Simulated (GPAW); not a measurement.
**A GW run on Ga2S3 (Cc) in GPAW, with inputs changed**

Aim: change inputs of a GW run on Ga2S3 (Cc) and see what moves.

Method: LDA and many-body steps on it, plane waves, in GPAW 26.7.0.

## (1) The starting structure

The structure is monoclinic, space group Cc (No. 9). Conventional cell: a = 11.107 Å, b = 6.395 Å, c = 7.021 Å, α = 90.00°, β = 121.17°, γ = 90.00°. Ga has 4 S at 2.19 to 2.33 Å nearest. Ga has 4 S at 2.20 to 2.32 Å nearest. Nearest to S lie 2 Ga at 2.19 to 2.20 Å. Nearest to S lie 3 Ga at 2.31 to 2.32 Å. Nearest to S lie 3 Ga at 2.31 to 2.33 Å. Farther neighbours and most contacts between anions are not listed.

Coordinates:

```
Ga S
1.0
     5.55350   -3.19750    0.00000
     5.55350    3.19750    0.00000
    -3.63392    0.00000    6.00742
Ga S
4 6
Direct
  0.63979 0.44447 0.12512
  0.44447 0.63979 0.62512
  0.26820 0.13232 0.11559
  0.13232 0.26820 0.61559
  0.90890 0.08110 0.98380
  0.08110 0.90890 0.48380
  0.43030 0.24530 0.49990
  0.24530 0.43030 0.99990
  0.59010 0.75810 0.00840
  0.75810 0.59010 0.50840
```

The cell and positions come from the Crystallography Open Database and are kept as given unless a step says otherwise.

## (2) Base

This step: GPAW 26.7.0; G0W0 on LDA, plane waves, PAW.

Now the one-shot GW correction: screening in the RPA, then the self-energy of the levels asked for.

run.py reads:

```python
import json
import numpy as np
from gpaw.mpi import world
from gpaw.response.g0w0 import G0W0

gw = G0W0('full.gpw',
    filename='gw',
    kpts=[0],
    bands=(22, 26),
    ecut=65,
    nbands=253,
    integrate_gamma='WS',
    mpa={'npoles': 4, 'wrange': [0, 40], 'varpi': 20.0, 'eta0': 0.01, 'eta_rest': 1.0, 'alpha': 1})
gw.calculate()
res = {mode: {k: v for k, v in r.items() if k != 'sigma_eskwn'}
       for mode, r in gw.all_results.items()}

if world.rank == 0:
    with open('result.json', 'w') as f:
        json.dump(res, f, default=lambda x: x.tolist())
```

On the command line:

```
mpirun -n 8 gpaw python run.py
```

Numbers of over 12 decimals in the logs are rounded to 6 here.

Log:

```text
Using integrator: PointIntegrator
FrequencyGridDescriptor(from 0.000+0.010j to 40.000+20.000j eV, 8 points)
Nonperiodic BCs:  [False False False]
Using integrator: PointIntegrator
FrequencyGridDescriptor(from 0.000+0.010j to 40.000+20.000j eV, 8 points)
Nonperiodic BCs:  [False False False]
  ___  _ _ _
 |   || | | |
 | | || | | |
 |__ ||_____|
 |___|

BZ k-points: Symmetries present (total): 1

  [... matrices ...]
32 k-points: 4 x 4 x 2 Monkhorst-Pack grid + [1/8,1/8,1/4]
20 k-points in the irreducible part of the Brillouin zone
       k-points in crystal coordinates                weights
   0:     0.00000000    0.00000000    0.00000000          1/32
   1:     0.00000000    0.00000000    0.50000000          1/32
   2:     0.00000000    0.25000000    0.00000000          2/32
   3:     0.00000000    0.25000000    0.50000000          2/32
   4:     0.00000000    0.50000000    0.00000000          1/32
   5:     0.00000000    0.50000000    0.50000000          1/32
   6:     0.25000000   -0.25000000    0.00000000          2/32
   7:     0.25000000   -0.25000000    0.50000000          2/32
   8:     0.25000000    0.00000000    0.00000000          2/32
   9:     0.25000000    0.00000000    0.50000000          2/32
          ...
  19:     0.50000000    0.50000000    0.50000000          1/32

Distributing spins, k-points and bands (1 x 1 x 4) over 8 processes
Number of blocks: 1

Quasi particle states:
k-points (IBZ indices): [0]
Band range: (22, 26)
  [... matrices ...]
Computational parameters:
Plane wave cut-off: 65 eV
Number of bands: 253
Coulomb cutoff: None
Broadening: 0.1 eV

fxc modes: GW
Kernel: RPA
Using multipole approximation:
  Number of poles: 4
  Energy range: Re(E[-1]) = 1.470 Hartree
  Imaginary range: Im(E[-1]) = 0.735 Hartree
  Imaginary shift: Im(E[1]) = 0.037 Hartree
  Imaginary Origin shift: Im(E[0])= 0.000 Hartree
Summing all q:

Calculating screened Coulomb potential
No Coulomb truncation
FrequencyGridDescriptor(from 0.000+0.010j to 40.000+20.000j eV, 8 points)
Removing empty qpoint cache files...

Calculating chi0 body with:
    Ground state adapter containing:
    Number of spins: 1
    Number of kpoints: 32
    Number of irreducible kpoints: 20
    Number of completely occupied states: 24
    Number of partially occupied states: 24
    Occupied states memory: 13.125 M / cpu

    Linear response parametrization:
    q_c: [0.0, 0.0, 0.0]
    Number of frequency points: 8
    Planewave cutoff: 65.0
    Number of bands: 253
    Number of planewaves: 265
    Broadening (eta): 1e-06
    comm.size: 8
    kncomm.size: 8
    blockcomm.size: 1

    Memory estimate of potentially large arrays:
        chi0_wGG: 8.572388 M / cpu
Integrating chi0 body.

Symmetries of q_c:
    Direct symmetries (Uq -> q): 1
    Indirect symmetries (TUq -> q): 1
In total 2 allowed symmetries.

  [... matrices ...]
20 groups of equivalent kpoints. 37.5% reduction.

Integral kind: response function
Integrating chi0 head and wings.

Symmetries of q_c:
    Direct symmetries (Uq -> q): 1
    Indirect symmetries (TUq -> q): 1
In total 2 allowed symmetries.

  [... matrices ...]
20 groups of equivalent kpoints. 37.5% reduction.

Integral kind: response function wings

Calculating chi0 body with:
    Ground state adapter containing:
    Number of spins: 1
    Number of kpoints: 32
    Number of irreducible kpoints: 20
    Number of completely occupied states: 24
    Number of partially occupied states: 24
    Occupied states memory: 13.125 M / cpu

    Linear response parametrization:
[... the further q-points ...]

Results:
f:      Occupation numbers
eps:     KS-eigenvalues [eV]
vxc:     KS vxc [eV]
exx:     Exact exchange [eV]
sigma:   Self-energies [eV]
dsigma:  Self-energy derivatives
Z:       Renormalization factors
qp:      QP-energies [eV]

k-point 0 (0): (0.000, 0.000, 0.000)                GW
band       f     eps     vxc     exx   sigma  dsigma       Z      qp
                                                                   GW
  22   1.000   3.353 -15.852 -18.437   2.199  -0.322   0.757   3.060
  23   1.000   3.888 -15.569 -18.304   2.314  -0.329   0.753   3.571
  24   0.000   5.583 -15.075 -10.464  -3.071  -0.265   0.791   6.801
  25   0.000   6.113 -14.390  -9.709  -3.146  -0.267   0.789   7.324
```

The job ended after 9.3 min (8 MPI ranks of Arm Neoverse V1, shared host; peak memory 4 GiB).

Numbers from this step:

```
G0W0 gap on the points computed              : 3.230 eV
least direct G0W0 gap on the computed points : 3.230 eV
Z at the valence top                         : 0.7526
Z at the conduction bottom                   : 0.7906
starting gap on the mesh                     : 1.695 eV
k of the valence top                         : 0, 0, 0
k of the conduction bottom                   : 0, 0, 0
```

The gap on the mesh goes from 1.69 eV to 3.23 eV, a correction of +1.54 eV.

## (3) Number of poles

Changes to run.py since step 2:

```diff
@@ -12,3 +12,3 @@
     integrate_gamma='WS',
-    mpa={'npoles': 4, 'wrange': [0, 40], 'varpi': 20.0, 'eta0': 0.01, 'eta_rest': 1.0, 'alpha': 1})
+    mpa={'npoles': 2, 'wrange': [0, 60], 'varpi': 20.0, 'eta0': 0.01, 'eta_rest': 1.0, 'alpha': 1})
 gw.calculate()
```

On the command line:

```
mpirun -n 8 gpaw python run.py
```

Log:

```text
Using integrator: PointIntegrator
FrequencyGridDescriptor(from 0.000+0.010j to 60.000+20.000j eV, 4 points)
Nonperiodic BCs:  [False False False]
Using integrator: PointIntegrator
FrequencyGridDescriptor(from 0.000+0.010j to 60.000+20.000j eV, 4 points)
Nonperiodic BCs:  [False False False]
  ___  _ _ _
 |   || | | |
 | | || | | |
 |__ ||_____|
 |___|

BZ k-points: Symmetries present (total): 1

  [... matrices ...]
32 k-points: 4 x 4 x 2 Monkhorst-Pack grid + [1/8,1/8,1/4]
20 k-points in the irreducible part of the Brillouin zone
       k-points in crystal coordinates                weights
   0:     0.00000000    0.00000000    0.00000000          1/32
   1:     0.00000000    0.00000000    0.50000000          1/32
   2:     0.00000000    0.25000000    0.00000000          2/32
[...]
9:     0.25000000    0.00000000    0.50000000          2/32
          ...
  19:     0.50000000    0.50000000    0.50000000          1/32

Distributing spins, k-points and bands (1 x 1 x 4) over 8 processes
Number of blocks: 1

Quasi particle states:
k-points (IBZ indices): [0]
Band range: (22, 26)
  [... matrices ...]
Computational parameters:
Plane wave cut-off: 65 eV
Number of bands: 253
Coulomb cutoff: None
Broadening: 0.1 eV

fxc modes: GW
Kernel: RPA
Using multipole approximation:
  Number of poles: 2
  Energy range: Re(E[-1]) = 2.205 Hartree
  Imaginary range: Im(E[-1]) = 0.735 Hartree
  Imaginary shift: Im(E[1]) = 0.037 Hartree
  Imaginary Origin shift: Im(E[0])= 0.000 Hartree
Summing all q:

Calculating screened Coulomb potential
No Coulomb truncation
FrequencyGridDescriptor(from 0.000+0.010j to 60.000+20.000j eV, 4 points)
Removing empty qpoint cache files...

Calculating chi0 body with:
    Ground state adapter containing:
    Number of spins: 1
    Number of kpoints: 32
    Number of irreducible kpoints: 20
    Number of completely occupied states: 24
    Number of partially occupied states: 24
    Occupied states memory: 13.125 M / cpu

    Linear response parametrization:
    q_c: [0.0, 0.0, 0.0]
    Number of frequency points: 4
    Planewave cutoff: 65.0
    Number of bands: 253
    Number of planewaves: 265
    Broadening (eta): 1e-06
    comm.size: 8
    kncomm.size: 8
    blockcomm.size: 1

    Memory estimate of potentially large arrays:
        chi0_wGG: 4.286194 M / cpu
Integrating chi0 body.

Symmetries of q_c:
    Direct symmetries (Uq -> q): 1
    Indirect symmetries (TUq -> q): 1
In total 2 allowed symmetries.

  [... matrices ...]
20 groups of equivalent kpoints. 37.5% reduction.

Integral kind: response function
Integrating chi0 head and wings.

Symmetries of q_c:
    Direct symmetries (Uq -> q): 1
    Indirect symmetries (TUq -> q): 1
In total 2 allowed symmetries.

  [... matrices ...]
20 groups of equivalent kpoints. 37.5% reduction.

Integral kind: response function wings

Calculating chi0 body with:
    Ground state adapter containing:
    Number of spins: 1
    Number of kpoints: 32
    Number of irreducible kpoints: 20
    Number of completely occupied states: 24
    Number of partially occupied states: 24
    Occupied states memory: 13.125 M / cpu

    Linear response parametrization:
[... the further q-points ...]

Results:
f:      Occupation numbers
eps:     KS-eigenvalues [eV]
vxc:     KS vxc [eV]
exx:     Exact exchange [eV]
sigma:   Self-energies [eV]
dsigma:  Self-energy derivatives
Z:       Renormalization factors
qp:      QP-energies [eV]

k-point 0 (0): (0.000, 0.000, 0.000)                GW
band       f     eps     vxc     exx   sigma  dsigma       Z      qp
                                                                   GW
  22   1.000   3.353 -15.852 -18.437   2.193  -0.293   0.773   3.049
  23   1.000   3.888 -15.569 -18.304   2.306  -0.297   0.771   3.558
  24   0.000   5.583 -15.075 -10.464  -3.088  -0.251   0.800   6.801
  25   0.000   6.113 -14.390  -9.709  -3.165  -0.251   0.799   7.323
```

Run time: 7.4 min. Hardware: 8 MPI ranks; peak memory 3.9 GiB.

Numbers from this step:

- G0W0 gap on the points computed: 3.243 eV
- least direct G0W0 gap on the computed points: 3.243 eV
- Z at the valence top: 0.7707
- Z at the conduction bottom: 0.7996
- starting gap on the mesh: 1.695 eV
- k of the valence top: 0, 0, 0
- k of the conduction bottom: 0, 0, 0

Against G0W0 in GPAW (4×4×2 mesh, 253 bands, screening to 65 eV, multipole), the gap moves by +0.014 eV.

## (4) Side by side

Times are wall times on 8 MPI ranks of Arm Neoverse V1, shared host, good to a factor of about two.

```tsv
run	mesh	bands	screening cutoff (eV)	DFT gap (eV)	gap on the mesh (eV)	direct (eV)	time
base	4×4×2	253	65	1.695	3.230	3.230	9.3 min
number of poles	4×4×2	253	65	1.695	3.243	3.243	7.4 min
```

## (5) Outcome

```yaml
base: 3.230 eV
number_of_poles: 3.243 eV
known_limits: not at the basis limit; no spin-orbit coupling; coarse k mesh
```

What this shows: Number of poles: +0.014 eV against base. Bands and cutoff are finite, so the gap is not at the basis limit. The miss can reach some tenths of an eV and take either sign; the mesh is an error of its own. These stock PAW sets were not made for GW; the filled d or f shell of Ga lies in the frozen core, which bears on start and correction. In the G0W0 runs levels were corrected at 1 k point alone, so a gap called «on the mesh» is the least over those, and an edge elsewhere would be missed. The 4×4×2 mesh is coarse for this cell, which bears on the long-range parts of exchange and screening. The many-body steps are scalar-relativistic: spin-orbit coupling is not in them.

[Paths, hosts, dates, memory and timing lines, banners, echoed tables and standing remarks are left out of the program output.]

[Logs are printed without paths, hosts, clocks, repeated set-up lines and the standing remarks that a program may print on its own settings, such as how far it seeks lower states.]

[Runs of the session that timed out or met a known fault of the program may be left out.]

[Hosts, paths, dates, database ids (printed as entryN), source tags and the programs' standing remarks are cut or masked in the printed files.]
